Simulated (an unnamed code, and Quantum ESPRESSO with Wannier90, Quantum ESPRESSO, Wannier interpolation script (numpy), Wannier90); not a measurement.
# Do two codes agree on the Hall response of NbC?

Aim: run one cell of NbC through two programs and see how far the Hall conductivities agree.

Program: unnamed code, and Quantum ESPRESSO with Wannier90. Level of theory: PBE, plane waves, spinors with spin–orbit coupling; Wannier interpolation. Results are calculated unless marked as measured.

Report form: the programs' logs are mostly left out.

## (1) The starting structure

The structure is cubic, space group Fm-3m (No. 225). The conventional cell has a = 4.469 Å, b = 4.469 Å, c = 4.469 Å, α = 90.00°, β = 90.00°, γ = 90.00°. Nearest to Nb lie 6 C at 2.23 Å. Nearest to C lie 6 Nb at 2.23 Å. Farther neighbours are not listed.

The cell is taken from the Crystallography Open Database. 

## (2) Self-consistent run, the unnamed code

Without spin–orbit coupling the spin Hall conductivity of a non-magnetic crystal vanishes, so the run uses two-component states. It also sets the energy scale for the windows of the Wannier step. A path through the zone is solved too, as a test for the model.

input.yaml reads:

```yaml
crystal:
  lattice:
    - [0.0, 2.23455, 2.23455]
    - [2.23455, 0.0, 2.23455]
    - [2.23455, 2.23455, 0.0]
  atoms:
    - { symbol: Nb, position: [0.0, 0.0, 0.0] }
    - { symbol: C, position: [0.5, 0.5, 0.5] }
kpoints:
  mp_grid: { grid: [8, 8, 8] }
  band_path:
    path:
      - [0.0, 0.0, 0.0]
      - [0.5, 0.0, 0.5]
      - [0.625, 0.25, 0.625]
      - [0.375, 0.375, 0.75]
      - [0.0, 0.0, 0.0]
      - [0.5, 0.5, 0.5]
    npoints: 15
scf:
  occupations: { method: fermi_dirac, width: 0.05 }
  n_extra_bands: 19
  max_iter: 120
hamiltonian:
  xc: pbe
magnetization:
  noncollinear: true
  spin_orbit: true
output:
  write_bands: true
  eigenvalues: true
checkpoint:
  write: ck
```

Launch:

```
dft run input.yaml --threads 2 --pin off --max-ram 6144MiB --backend cpu --events-out ev --progress --plain --runs-dir out
```

Elapsed: 5 s, on 2 threads of Arm Neoverse V2, shared host; peak memory 0.34 GiB; 9.3 s of CPU time.

This step gave:

```
Fermi energy : 18.94 eV
```

The run, held to time reversal, converged; its Fermi energy lies at 18.94 eV on this program's zero.

## (3) Wannier functions

Hall sums need up to millions of k-points, far too many to solve directly. Wannier functions carry the Hamiltonian from a coarse mesh to any point. States in the frozen window are kept exactly on the mesh, and the wide outer window gives the s and p orbitals states to project on.

Trial orbitals: Nb 5s, Nb 5p, Nb 4d, C 2s and C 2p (26 spinor functions). The windows are counted from the Fermi energy of the run before: outer to 48.0 eV above it, frozen to 3.0 eV.

input.yaml, the sections that differ from step 2:

```yaml
kpoints:
  mp_grid: { grid: [8, 8, 8] }
checkpoint:
  read: ck
output:
  wannier:
    kmesh: [5, 5, 5]
    projections:
      - { species: Nb, l: s, shell: 5 }
      - { species: Nb, l: p, shell: 5 }
      - { species: Nb, l: d, shell: 4 }
      - { species: C, l: s, shell: 2 }
      - { species: C, l: p, shell: 2 }
    seedname: w
    disentanglement: { window: [5.22, 66.94], frozen_window: [5.22, 21.94] }
# crystal, scf, hamiltonian, magnetization: as in step 2
```

Elapsed: 11 s, on 2 threads; peak memory 0.61 GiB; 20 s of CPU time.

The run wrote the overlaps, projections and energies for the next step.

## (4) Sums over the zone

The spin Berry curvature peaks sharply where spin–orbit coupling splits states near the Fermi energy, so the sum is repeated on finer meshes, and a temperature smooths the occupation step.

A script picks the subspace from the projections, lowers the spread by a short descent, and takes spin and orbital operators from the orthonormalised projections. Pairs of states closer than 0.02 eV are damped in the spin and orbital sums (the key broadening serves the optics alone). Meshes are rounded to multiples of the Wannier mesh, and the results are averaged over the point group, which imposes its zeros and equalities. The tops of the windows are set anew from the energies on the Wannier mesh. 

berry.in reads:

```
seed = w
model = projections
fermi_energy = 18.93554
temperature = 300
threads = 2
electrons = 9
meshes = 30 30 30  65 65 65  95 95 95
reduce_mesh = true
outer_window = 5.22 66.63
frozen_window = 5.22 21.94
subspace_iterations = 15
spread_steps = 150
start = atomic
broadening = 0.2
bands_file = bands.tsv
path = 0 0 0  0.5 0 0.5  0.625 0.25 0.625  0.375 0.375 0.75  0 0 0  0.5 0.5 0.5
check_window = 1.5
```

Launch:

```
python berry.py berry.in
```

Wall time 46 s (2 threads); peak memory 0.44 GiB.

Counting electrons on the dense mesh moves the Fermi energy by -123 meV from the typed one; the mesh and smearing of the self-consistent run and the miss of the model all enter. All sums of the script use the moved value.

The model follows the run's bands within 1.5 eV of the Fermi energy to 21 meV r.m.s. and 101 meV at worst, inside the 50 and 400 meV that were set as limits.

On the meshes from coarse to fine the spin Hall component z:xy at 300 K reads -103, -110 and -106 (hbar/e) S/cm. The last step changes it by about 4 %.

T = 300 K, mesh [95, 95, 95]. Spin Hall conductivity, z:xy = x:yz = y:zx against shift of the Fermi energy, zero at the neutral filling:

```
shift of the Fermi energy (eV)  spin Hall conductivity, z:xy = x:yz = y:zx ((hbar/e) S/cm)
                         -1.50                                                        -494
                         -1.40                                                        -402
                         -1.30                                                        -309
                         -1.20                                                        -157
                         -1.10                                                        -109
                         -1.00                                                        -103
                         -0.90                                                        -194
                         -0.80                                                        -215
                         -0.65                                                        -154
                         -0.55                                                        -145
                         -0.45                                                        -128
                         -0.35                                                        -122
                         -0.25                                                        -133
                         -0.15                                                        -124
                         -0.05                                                        -111
                          0.00                                                        -106
                          0.05                                                        -104
                          0.15                                                       -99.3
                          0.25                                                       -94.6
                          0.35                                                       -93.7
                          0.45                                                        -116
                          0.55                                                        -114
                          0.65                                                        -108
                          0.80                                                        -124
                          0.90                                                        -125
                          1.00                                                        -132
                          1.10                                                        -118
                          1.20                                                        -130
                          1.30                                                        -105
                          1.40                                                       -63.1
                          1.50                                                       -59.4
```

## (5) Self-consistent run, Quantum ESPRESSO

The second program starts from the same cell.

scf.in reads:

```
&control
  calculation = 'scf', prefix = 'w', outdir = './tmp', pseudo_dir = './pseudo'
/
&system
  ibrav = 0, nat = 2, ntyp = 2
  ecutwfc = 70
  occupations = 'smearing', smearing = 'fd', degauss = 0.003675
  nbnd = 37
  noncolin = .true., lspinorb = .true.
/
&electrons
  conv_thr = 1e-09, mixing_beta = 0.4, mixing_mode = 'TF', electron_maxstep = 100
/
CELL_PARAMETERS angstrom
 0.00000000 2.23455000 2.23455000
 2.23455000 0.00000000 2.23455000
 2.23455000 2.23455000 0.00000000
ATOMIC_SPECIES
 Nb 1.0 Nb.upf
 C 1.0 C.upf
ATOMIC_POSITIONS crystal
 Nb 0.00000000 0.00000000 0.00000000
 C 0.50000000 0.50000000 0.50000000
K_POINTS automatic
 6 6 6 0 0 0
```

Launch:

```
OMP_NUM_THREADS=1 mpirun -n 2 pw.x -nk 2 -in scf.in > scf.out
```

Numbers from this step:

```yaml
fermi_energy: 18.96 eV
```

The run, held to time reversal, converged; its Fermi energy lies at 18.96 eV on this program's zero.

## (6) States on the Wannier mesh

This interface needs every point of a uniform mesh, without symmetry, and many empty states for the outer window.

nscf.in reads:

```
&control
  calculation = 'nscf', prefix = 'w', outdir = './tmp', pseudo_dir = './pseudo', verbosity = 'low'
/
&system
  ibrav = 0, nat = 2, ntyp = 2
  ecutwfc = 70
  occupations = 'smearing', smearing = 'fd', degauss = 0.003675
  nbnd = 62
  noncolin = .true., lspinorb = .true.
  nosym = .true., noinv = .true.
/
&electrons
  conv_thr = 1e-09, mixing_beta = 0.4, mixing_mode = 'TF', electron_maxstep = 100, diago_full_acc = .true.
/
CELL_PARAMETERS angstrom
 0.00000000 2.23455000 2.23455000
 2.23455000 0.00000000 2.23455000
 2.23455000 2.23455000 0.00000000
ATOMIC_SPECIES
 Nb 1.0 Nb.upf
 C 1.0 C.upf
ATOMIC_POSITIONS crystal
 Nb 0.00000000 0.00000000 0.00000000
 C 0.50000000 0.50000000 0.50000000
K_POINTS crystal
125
 0.0000000000 0.0000000000 0.0000000000 0.00800000
 0.0000000000 0.0000000000 0.2000000000 0.00800000
 0.0000000000 0.0000000000 0.4000000000 0.00800000
 ... (the rest of the uniform mesh)
```

Launch:

```
OMP_NUM_THREADS=1 mpirun -n 2 pw.x -nk 2 -in nscf.in > nscf.out
```

## (7) The interface to Wannier90

Overlaps between neighbouring points give spreads and the position operator; the spin matrices serve the spin current.

pw2wan.in reads:

```
&inputpp
  outdir = './tmp', prefix = 'w', seedname = 'w'
  write_mmn = .true., write_amn = .true., write_spn = .true., spn_formatted = .true.
/
```

Launch:

```
OMP_NUM_THREADS=1 mpirun -n 2 pw2wannier90.x -in pw2wan.in > pw2wannier90.out
```

## (8) Wannier90

The subspace is chosen for smoothness across the zone with the frozen states kept; with no localisation steps the functions are the projections of the trial orbitals on that subspace.

w.win reads:

```
num_wann = 26
num_bands = 54
exclude_bands = 1-8
dis_win_max = 59.51
dis_froz_max = 21.96
dis_num_iter = 100
dis_conv_tol = 1e-7
dis_mix_ratio = 0.8
num_iter = 0
conv_tol = 1e-6
conv_window = 4
num_print_cycles = 50
guiding_centres = true
spinors = true
spn_formatted = true
write_u_matrices = true
begin projections
f=0.000000,0.000000,0.000000:s;p;d
f=0.500000,0.500000,0.500000:s;p
end projections
begin unit_cell_cart
ang
 0.00000000 2.23455000 2.23455000
 2.23455000 0.00000000 2.23455000
 2.23455000 2.23455000 0.00000000
end unit_cell_cart
begin atoms_frac
Nb 0.00000000 0.00000000 0.00000000
C 0.50000000 0.50000000 0.50000000
end atoms_frac
mp_grid = 5 5 5
begin kpoints
 0.0000000000 0.0000000000 0.0000000000
 0.0000000000 0.0000000000 0.2000000000
 0.0000000000 0.0000000000 0.4000000000
 ... (the rest of the uniform mesh)
end kpoints
```

Launch:

```
OMP_NUM_THREADS=1 mpirun -n 2 wannier90.x w > wannier90.out
```

Wannier90's subspace iteration was stopped at its cap, which is common practice; the check of the interpolation is the first test of the model.

Numbers from this step:

```
gauge-invariant spread : 20.01 Å²
diagonal spread        : 6.89e-5 Å²
off-diagonal spread    : 14.86 Å²
total spread           : 34.87 Å²
```

Interpolated by postw90 (geninterp) along a path through the zone, the model misses the run's bands near the Fermi energy by 18 meV r.m.s. (116 meV at most).

## (9) Interpolation on dense meshes

The same sums are made on Wannier90's model.

A script takes Wannier90's subspace and gauge as they are, with no iterations of its own, and reads the exact spin matrices. Pairs of states closer than 0.02 eV are damped in the spin and orbital sums (the key broadening serves the optics alone). Meshes are rounded to multiples of the Wannier mesh, and the results are averaged over the point group, which imposes its zeros and equalities. The key l_leaves_out drops the listed p shells from the orbital operator. 

berry.in reads:

```
seed = w
model = wannier90
reduce_mesh = true
fermi_energy = 18.95953
temperature = 300
threads = 2
electrons = 9
meshes = 30 30 30  65 65 65  95 95 95
outer_window = 5.33 59.51
frozen_window = 5.33 21.96
l_leaves_out = 2  # p shells of the metals
broadening = 0.1
```

Launch:

```
python berry.py berry.in
```

It took 42 s on 2 threads; peak memory 0.36 GiB.

Counting electrons on the dense mesh moves the Fermi energy by +48 meV from the typed one; the mesh and smearing of the self-consistent run and the miss of the model all enter. All sums of the script use the moved value.

The model follows the run's bands within 1.5 eV of the Fermi energy to 18 meV r.m.s. and 116 meV at worst, inside the 50 and 400 meV that were set as limits.

On the meshes from coarse to fine the spin Hall component z:xy at 300 K reads -103, -110 and -105 (hbar/e) S/cm. The last step changes it by about 5 %.

## (10) The two chains compared

Potentials: PAW in the unnamed code, norm-conserving in Quantum ESPRESSO. Cutoffs 420 and 952.4 eV, self-consistent meshes 8×8×8 and 6×6×6, smearing 0.05 and 0.05 eV.

```
                                              quantity  unnamed  Quantum ESPRESSO
                spin Hall conductivity ((hbar/e) S/cm)     -106              -105
miss along the path near the Fermi energy, r.m.s. (eV)  0.02128            0.0178
```

The runs together, line z:xy. Table of spin Hall conductivity, z:xy by shift of the Fermi energy, zero at the neutral filling; values in (hbar/e) S/cm:

```
shift of the Fermi energy (eV)  unnamed  Quantum ESPRESSO
                         -1.50    -494              -487
                         -1.40    -402              -381
                         -1.30    -309              -266
                         -1.20    -157              -148
                         -1.10    -109              -106
                         -1.00    -103             -99.7
                         -0.90    -194              -179
                         -0.80    -215              -232
                         -0.65    -154              -157
                         -0.55    -145              -144
                         -0.45    -128              -129
                         -0.35    -122              -121
                         -0.25    -133              -131
                         -0.15    -124              -121
                         -0.05    -111              -111
                          0.00    -106              -105
                          0.05    -104              -104
                          0.15   -99.3             -98.9
                          0.25   -94.6             -89.9
                          0.35   -93.7             -87.8
                          0.45    -116              -116
                          0.55    -114              -114
                          0.65    -108              -107
                          0.80    -124              -112
                          0.90    -125              -129
                          1.00    -132              -130
                          1.10    -118              -117
                          1.20    -130              -125
                          1.30    -105              -110
                          1.40   -63.1             -40.2
                          1.50   -59.4             -39.6
```

## (11) Size in conductance quanta

The volume an atom is 11.16 Å³, and its cube root, d = 2.23 Å, serves as a length scale. One conductance quantum over that length gives (e²/h)/d = 3.874×10⁻⁵ S / 2.23×10⁻⁸ cm = 1737 S/cm. The computed -105 (ħ/e) × S/cm is -0.06 of that. For a sample with a resistivity of 50 μΩ cm (σ = 2×10⁴ S/cm, a value assumed for the example) the spin Hall angle, θ = (2e/ħ) σ_s/σ, would be 2 × -105/20000 = -1.1 %; authors who leave out the factor 2 quote half of that.

## (12) Results

```json
{
 "spin Hall conductivity, the unnamed code": "-106 (hbar/e) S/cm",
 "spin Hall conductivity, Quantum ESPRESSO": "-105 (hbar/e) S/cm"
}
```

**Reading.** The spin Hall conductivities, -106 and -105, differ by 0.94 % of the larger, which lies inside the last mesh step of the sums (4.8), so no difference between the programs is shown. Over the scan the two curves (z:xy) lie furthest apart at a shift of -1.30 eV (-309 against -266), which is 8.7 % of the larger curve's peak. Both models are summed by one script on like meshes, so this tests the states and the Wannier functions, not the sum. The spin operators differ too: projected for the unnamed code, exact for Quantum ESPRESSO. postw90, at 0 K, on coarse meshes and at the typed Fermi energy (-48 meV from the one used above), gives a spin Hall component z:xy of -72.7 on 20×20×20; sums at 0 K on such meshes scatter, so these are rough checks. Only the intrinsic part is computed; wherever there are carriers, scattering adds side-jump and skew parts of either sign.

[Logs and program files are shortened in this print: banners, set-up blocks, solver, clock and traceback lines can be left out without a mark of their own.]

[Logs are printed without paths, hosts, clocks, repeated set-up lines and the standing remarks that a program may print on its own settings, such as how far it seeks lower states.]

[Hosts, paths, dates, database ids (printed as entryN), source tags and the programs' standing remarks are cut or masked in the printed files.]

[Where a cell is said to come from a database of computed structures, the database is the Materials Project.]

[Lattice constants of own cells that a recipe calls measured were typed without a cited source.]

[This study's Quantum ESPRESSO runs used version 7.5.]
